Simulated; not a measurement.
# Calculated records

### CdS (Hawleyite, F-43m): thermal expansion under pressure

The structure is cubic, space group F-43m (No. 216). Conventional cell: a = 5.931 Å, b = 5.931 Å, c = 5.931 Å, α = 90.00°, β = 90.00°, γ = 90.00°. Nearest to Cd lie 4 S at 2.57 Å. S has 4 Cd at 2.57 Å nearest. Farther neighbours and most contacts between anions are not listed.

```yaml
method: DFT RPBE, scalar-relativistic, plane waves, PAW
program: unnamed code
settings_of_one_run: cutoff 487.2 eV, 8×8×8 k-mesh, fixed occupations, highest temperature 800 K, 4×4×4 q-mesh
cost: 9 runs, 24 min in all on 4 threads of Arm Neoverse V2, shared host (the runs of this entry)
notes: The program’s warnings: phonon interpolation lacks quadrupole term and thermal expansion settings.
settings_of_these_figures: RPBE, 487.2 eV, k 8×8×8, q 4×4×4, 2 GPa
volume_expansion_coefficient_at_298_k: 17.24 1e-6/K
c_p_at_298_k: 23.39 J/mol-atom/K
entropy_at_298_k: 37.28 J/mol-atom/K
isothermal_bulk_modulus_at_298_k: 52.17 GPa
grueneisen_parameter_at_298_k: 0.6093
volume_at_298_k: 26.24 Å³/atom
principal_linear_expansion_coefficients_at_298_k: 5.746, 5.746, 5.746 1e-6/K
```

Near room temperature and at 2 GPa CdS (Hawleyite) expands by 17.2 × 10⁻⁶/K in volume by RPBE, with C_P = 23.4 J/(mol K) per mole of atoms and B_T = 52.2 GPa. At low temperature the volume shrinks on warming, because modes with negative Grüneisen parameters outweigh the rest; the coefficient turns positive near 80 K.

[Logs are printed without paths, hosts, clocks, repeated set-up lines and the standing remarks that a program may print on its own settings, such as how far it seeks lower states.]

[Hosts, paths, dates, database ids (printed as entryN), source tags and the programs' standing remarks are cut or masked in the printed files.]

[A step with changed settings may run another functional than the one named; its input shows which.]
